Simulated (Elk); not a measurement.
# Does BaFeO3 carry moments in Elk?

Wanted: the moments of BaFeO3 and the energy gained by spin polarisation.

Program: Elk 11.2.3 (patched build). Level of theory: PBE; all-electron APW+lo, Dirac cores, scalar-relativistic bands. Results are calculated unless marked as measured.

The database entry behind the starting cell differs from later determinations by our own check (an axis about 1.3 % long against later determinations), so it need not match the best structure at ambient conditions.

### Step 1. Starting point

The structure is cubic, space group Pm-3m (No. 221). Conventional cell: a = 4.020 Å, b = 4.020 Å, c = 4.020 Å, α = 90.00°, β = 90.00°, γ = 90.00°. Ba has 12 O at 2.84 Å nearest. Fe has 6 O at 2.01 Å nearest. Nearest to O lie 2 Fe at 2.01 Å and 4 Ba at 2.84 Å. Farther neighbours and most contacts between anions are not listed.

### Step 2. Start 1: ferro +

Parallel moments need no larger cell; this start tests for a ferromagnetic state only.

Moments are seeded by fields in the spheres (the last three columns under atoms), set against the wanted direction and reduced each loop.

elk.in reads:

```
tasks
  0
  33
  73

xctype
  20

reducebf
  0.6

epsengy
  1e-05

maxscl
  100

rgkmax
  7.0

nempty
  12

swidth
  0.003

lmaxi
  3

spinpol
  .true.

sppath
  './'

avec
  7.59669902100 0.00000000000 0.00000000000
  0.00000000000 7.59669902100 0.00000000000
  0.00000000000 0.00000000000 7.59669902100

atoms
  3
  'Ba.in'
  1
  0.0000000000 0.0000000000 0.0000000000   0.000000 0.000000 0.000000
  'Fe.in'
  1
  0.5000000000 0.5000000000 0.5000000000   0.000000 0.000000 -0.300000
  'O.in'
  3
  0.5000000000 0.5000000000 0.0000000000   0.000000 0.000000 0.000000
  0.0000000000 0.5000000000 0.5000000000   0.000000 0.000000 0.000000
  0.5000000000 0.0000000000 0.5000000000   0.000000 0.000000 0.000000

ngridk
  6 6 6

plot3d
  0 0 0
  1 0 0
  0 1 0
  0 0 1
  21 21 21
```

On the command line:

```sh
> OMP_NUM_THREADS=4 elk
```

Numbers of over 12 decimals in the logs are rounded to 6 here.

The program printed:

```text
┌─────────────────────────┐
│ Elk code version 11.2.3 │
└─────────────────────────┘

All units are atomic (Hartree, Bohr, etc.)

┌─────────────────────────────────────────────────┐
│ Ground-state run starting from atomic densities │
└─────────────────────────────────────────────────┘

Lattice vectors :
   7.596699021       0.000000000       0.000000000
   0.000000000       7.596699021       0.000000000
   0.000000000       0.000000000       7.596699021

Reciprocal lattice vectors :
  0.8270941484       0.000000000       0.000000000
   0.000000000      0.8270941484       0.000000000
   0.000000000       0.000000000      0.8270941484

Unit cell volume      :    438.4042548
Brillouin zone volume :   0.5658024774

Muffin-tin inner radius fraction :   0.1000000000E-01

Nuclei treated as point charges

Species : 1 (Ba)
 parameters loaded from : Ba.in
 name : barium
 nuclear charge    :   -56.00000000
 electronic charge :    56.00000000
 atomic mass :    250331.8071
 muffin-tin radius :    2.800000000
 number of radial points in muffin-tin :   1393
 inner part over the whole radius :   0.9950032293E-02
 number on inner part of muffin-tin    :    996
 approximate nuclear radius :   0.9171481901E-04
 number of mesh points to nuclear radius :    504
 atomic positions (lattice), magnetic fields (Cartesian) :
  1 :   0.00000000  0.00000000  0.00000000    0.00000000  0.00000000  0.00000000

Species : 2 (Fe)
 parameters loaded from : Fe.in
 name : iron
 nuclear charge    :   -26.00000000
 electronic charge :    26.00000000
 atomic mass :    101799.2075
 muffin-tin radius :    2.141914006
 number of radial points in muffin-tin :    993
 inner part over the whole radius :   0.9919286542E-02
 number on inner part of muffin-tin    :    698
 approximate nuclear radius :   0.7160107270E-04
 number of mesh points to nuclear radius :    334
 atomic positions (lattice), magnetic fields (Cartesian) :
  1 :   0.50000000  0.50000000  0.50000000    0.00000000  0.00000000 -0.30000000

Species : 3 (O)
 parameters loaded from : O.in
 name : oxygen
 nuclear charge    :   -8.000000000
 electronic charge :    8.000000000
 atomic mass :    29165.12205
 muffin-tin radius :    1.606435505
 number of radial points in muffin-tin :    593
 inner part over the whole radius :   0.9821042156E-02
 number on inner part of muffin-tin    :    406
 approximate nuclear radius :   0.5115538663E-04
 number of mesh points to nuclear radius :    174
 atomic positions (lattice), magnetic fields (Cartesian) :
  1 :   0.50000000  0.50000000  0.00000000    0.00000000  0.00000000  0.00000000
  2 :   0.00000000  0.50000000  0.50000000    0.00000000  0.00000000  0.00000000
  3 :   0.50000000  0.00000000  0.50000000    0.00000000  0.00000000  0.00000000

Total number of atoms per unit cell :    5
Total muffin-tin volume :    185.2095994
 ratio of muffin-tin to unit cell volume :   0.4224630518

Spin treatment :
 spin-polarised
 global magnetic field (Cartesian) :    0.000000000       0.000000000       0.000000000
 collinear magnetisation in z-direction

Number of Bravais lattice symmetries :   48
Number of crystal symmetries         :   48
Crystal has inversion symmetry
Real symmetric eigensolver will be used

k-point grid :      6     6     6
k-point offset :    0.000000000       0.000000000       0.000000000
k-point set is reduced with full crystal symmetry group
Total number of k-points :       20

Muffin-tin radius times maximum |G+k| :    7.000000000
 using average radius
Maximum |G+k| for APW functions       :    3.585617181
Maximum (1/2)|G+k|²                   :    6.428325284
Maximum |G| for potential and density :    12.00000000
Constant for pseudocharge density :    8
 order of it for each species :   15  15  15
 order of it for pair densities of each species (exact exchange by exxq0 0: 15) :   15  12   5
Radial integration step length :    1

G-vector grid sizes :     30    30    30
Number of G-vectors :    12893

Maximum angular momentum used for
 APW functions            :    8
 outer part of muffin-tin :    6
 inner part of muffin-tin :    3

Total nuclear charge    :   -106.0000000
Total core charge       :    52.00000000
Total valence charge    :    54.00000000
Total excess charge     :    0.000000000
Total electronic charge :    106.0000000

Effective Wigner radius, rₛ :   0.9957724243

Number of empty states         :     60
Total number of valence states :    176
Total number of core states    :     52

Third-order local-orbitals added for an l without core states : T
Total number of local-orbitals :     65

Exchange-correlation functional :     20     0     0
 Perdew-Burke-Ernzerhof, Phys. Rev. Lett. 77, 3865 (1996)
 gradient requirement :    1
 generalised gradient approximation (GGA)

Smearing type :    3
 Fermi-Dirac
Smearing width :   0.3000000000E-02
Effective electronic temperature (K) :    947.3250744

Mixing type :    3
 Broyden mixing, J. Phys. A: Math. Gen. 17, L317 (1984)

Kohn-Sham potential initialised from atomic data

┌──────────────────────────────┐
│ Self-consistent loop started │
└──────────────────────────────┘

┌─────────────────┐
│ Loop number : 1 │
└─────────────────┘

Energies :
 Fermi                       :     0.142541
 sum of occupied eigenvalues :     -5867.5843050207
 electron kinetic            :      10197.286118541
 core electron kinetic       :      9748.5345756472
 Coulomb                     :     -19556.095677615
 Coulomb potential           :     -15703.211872753
 nuclear-nuclear             :     -1027.0915150280
 electron-nuclear            :     -21375.637081662
 Hartree                     :      2846.6329190748
 Madelung                    :     -11704.489741239
 xc potential                :     -361.47023246570
 xc effective B-field        :    -0.284030
 external B-field            :      0.000000
 exchange                    :     -274.71640771727
 correlation                 :     -5.050162
 electron entropic           :    -0.71378597803610E-03
 total energy                :     -9638.5768422716
 (external B-field energy excluded from total)

Density of states at Fermi energy :    22.56501933
 (states/Hartree/unit cell)

Estimated indirect band gap :   0.7183082882E-02
 from k-point 16 to k-point 4
Estimated direct band gap   :   0.1134666373E-01
 at k-point 3

Charges :
 core                        :    52.00000000
 valence                     :    54.00000000
 interstitial                :    6.612128052
 muffin-tins (core leakage)
  species : 1 (Ba)
   atom 1                    :    53.61484325     (  0.5191472809E-05)
  species : 2 (Fe)
   atom 1                    :    22.87541659     ( -0.2192826773E-06)
  species : 3 (O)
[...]
species : 2 (Fe)
   atom 1                    :    3.596634067
  species : 3 (O)
   atom 1                    :   0.5172850947E-01
   atom 2                    :   0.5172850947E-01
   atom 3                    :   0.5172850947E-01
 total in muffin-tins        :    3.759754330
 total moment                :    3.978252022

┌─────────────────┐
│ Loop number : 2 │
└─────────────────┘

Energies :
 Fermi                       :     0.138580
 sum of occupied eigenvalues :     -5867.5974191276
 electron kinetic            :      10195.411873895
 core electron kinetic       :      9747.2951170190
 Coulomb                     :     -19556.375015409
 Coulomb potential           :     -15702.940092242
 nuclear-nuclear             :     -1027.0915150280
 electron-nuclear            :     -21376.463231521
 Hartree                     :      2847.1797311396
 Madelung                    :     -11704.904969289
 xc potential                :     -359.87824590165
 xc effective B-field        :    -0.284139
 external B-field            :      0.000000
 exchange                    :     -274.72076668883
 correlation                 :     -5.051005
 electron entropic           :    -0.69879522717415E-03
 total energy                :     -9640.7356123730
 (external B-field energy excluded from total)

Density of states at Fermi energy :    22.03867643
 (states/Hartree/unit cell)

Estimated indirect band gap :   0.7227843927E-02
 from k-point 16 to k-point 4
Estimated direct band gap   :   0.1144551183E-01
 at k-point 3

Charges :
 core                        :    52.00000000
 valence                     :    54.00000000
 interstitial                :    6.623708572
 muffin-tins (core leakage)
  species : 1 (Ba)
   atom 1                    :    53.61888289     (  0.5188756241E-05)
  species : 2 (Fe)
   atom 1                    :    22.91641509     ( -0.2192825228E-06)
  species : 3 (O)
   atom 1                    :    7.613664481     ( -0.1718989528E-06)
   atom 2                    :    7.613664481     ( -0.1718989528E-06)
   atom 3                    :    7.613664481     ( -0.1718989528E-06)
 total in muffin-tins        :    99.37629143
 total calculated charge     :    105.9995463
 total charge                :    106.0000000
 error                       :   0.4536949996E-03

Moments :
 interstitial                :   0.2135316859
 muffin-tins
  species : 1 (Ba)
   atom 1                    :   0.7966489099E-02
  species : 2 (Fe)
   atom 1                    :    3.597916159
  species : 3 (O)
   atom 1                    :   0.5303710538E-01
   atom 2                    :   0.5303710538E-01
   atom 3                    :   0.5303710538E-01
 total in muffin-tins        :    3.764993965
 total moment                :    3.978525651

RMS change in Kohn-Sham potential (target) :    2.708637076     (  0.1000000000E-05)
Absolute change in total energy (target)   :    2.158770101     (  0.1000000000E-04)

[... loops 3 to 19 left out ...]

┌──────────────────┐
│ Loop number : 20 │
└──────────────────┘

Energies :
 Fermi                       :     0.243822
 sum of occupied eigenvalues :     -5853.5332787511
 electron kinetic            :      10203.406854977
 core electron kinetic       :      9748.0547380044
 Coulomb                     :     -19561.564598311
 Coulomb potential           :     -15692.338957561
 nuclear-nuclear             :     -1027.0915150280
 electron-nuclear            :     -21397.113672378
 Hartree                     :      2862.6405890955
 Madelung                    :     -11715.395119530
 xc potential                :     -364.38369029244
 xc effective B-field        :    -0.217486
 external B-field            :      0.000000
 exchange                    :     -274.81706882641
 correlation                 :     -5.077900
 electron entropic           :    -0.10585283249586E-02
 total energy                :     -9638.0537702388
 (external B-field energy excluded from total)

Density of states at Fermi energy :    34.52987428
 (states/Hartree/unit cell)

Estimated indirect band gap :   0.1150435071E-01
 from k-point 4 to k-point 7
Estimated direct band gap   :   0.1600702445E-01
 at k-point 5

Charges :
 core                        :    52.00000000
 valence                     :    54.00000000
 interstitial                :    6.799056307
 muffin-tins (core leakage)
  species : 1 (Ba)
   atom 1                    :    53.76126368     (  0.5076046712E-05)
  species : 2 (Fe)
   atom 1                    :    24.15550484     ( -0.2192832920E-06)
  species : 3 (O)
   atom 1                    :    7.094725056     ( -0.1695627603E-06)
   atom 2                    :    7.094725056     ( -0.1695627603E-06)
   atom 3                    :    7.094725056     ( -0.1695627603E-06)
 total in muffin-tins        :    99.20094369
 total calculated charge     :    105.9996863
 total charge                :    106.0000000
 error                       :   0.3136886197E-03

Moments :
 interstitial                :   0.1573644701
 muffin-tins
  species : 1 (Ba)
   atom 1                    :   0.1626835449E-01
  species : 2 (Fe)
   atom 1                    :    3.162904704
  species : 3 (O)
   atom 1                    :   0.1713384763
   atom 2                    :   0.1713384763
   atom 3                    :   0.1713384763
 total in muffin-tins        :    3.693188488
 total moment                :    3.850552958

RMS change in Kohn-Sham potential (target) :   0.1452478440E-06 (  0.1000000000E-05)
Absolute change in total energy (target)   :   0.4037059625E-05 (  0.1000000000E-04)

Convergence targets achieved

┌──────────────────┐
│ Loop number : 21 │
└──────────────────┘

Energies :
 Fermi                       :     0.243822
 sum of occupied eigenvalues :     -5853.5332758445
 electron kinetic            :      10203.406852109
 core electron kinetic       :      9748.0547367224
 Coulomb                     :     -19561.564594469
 Coulomb potential           :     -15692.338957997
 nuclear-nuclear             :     -1027.0915150280
 electron-nuclear            :     -21397.113664390
 Hartree                     :      2862.6405849491
 Madelung                    :     -11715.395115471
 xc potential                :     -364.38368516456
 xc effective B-field        :    -0.217485
 external B-field            :      0.000000
 exchange                    :     -274.81706802157
 correlation                 :     -5.077900
 electron entropic           :    -0.10585300548436E-02
 total energy                :     -9638.0537685086
 (external B-field energy excluded from total)

Density of states at Fermi energy :    34.52991262
 (states/Hartree/unit cell)

Estimated indirect band gap :   0.1150378790E-01
 from k-point 4 to k-point 7
Estimated direct band gap   :   0.1600683971E-01
 at k-point 5

Charges :
 core                        :    52.00000000
 valence                     :    54.00000000
 interstitial                :    6.799056016
 muffin-tins (core leakage)
  species : 1 (Ba)
   atom 1                    :    53.76126364     (  0.5076048204E-05)
  species : 2 (Fe)
   atom 1                    :    24.15550503     ( -0.2192831712E-06)
  species : 3 (O)
   atom 1                    :    7.094725104     ( -0.1695634073E-06)
   atom 2                    :    7.094725104     ( -0.1695634073E-06)
   atom 3                    :    7.094725104     ( -0.1695634073E-06)
 total in muffin-tins        :    99.20094398
 total calculated charge     :    105.9996863
 total charge                :    106.0000000
 error                       :   0.3136887881E-03

Moments :
 interstitial                :   0.1573642850
 muffin-tins
  species : 1 (Ba)
   atom 1                    :   0.1626825819E-01
  species : 2 (Fe)
   atom 1                    :    3.162895703
  species : 3 (O)
   atom 1                    :   0.1713403407
   atom 2                    :   0.1713403407
   atom 3                    :   0.1713403407
 total in muffin-tins        :    3.693184983
 total moment                :    3.850549268

┌──────────────────────────────┐
│ Self-consistent loop stopped │
└──────────────────────────────┘

Wrote STATE.OUT
```

Elapsed: 3.5 min, on 4 threads of Arm Neoverse N1, shared host; peak memory 0.5 GiB; 14 min of CPU time.

Spin moment in the muffin-tin sphere by atom:

```csv
atom,spin moment in the muffin-tin sphere (μB)
Ba1,0.02
Fe2,3.16
O3,0.17
O4,0.17
O5,0.17
```

This step gave:

- density of states at the Fermi level: 1.269 states/eV/cell
- moment between the spheres: 0.1574 μB
- magnetization: 3.851 μB
- final state: ferromagnetic

After 21 cycles the largest moment stands at 3.16 μB.

[end of part 1 of 3]

[Logs and program files are shortened in this print: banners, set-up blocks, solver, clock and traceback lines can be left out without a mark of their own.]

[Logs are printed without paths, hosts, clocks, repeated set-up lines and the standing remarks that a program may print on its own settings, such as how far it seeks lower states.]

[Hosts, paths, dates, database ids (printed as entryN), source tags and the programs' standing remarks are cut or masked in the printed files.]

[Where a cell is said to come from a database of computed structures, the database is the Materials Project.]
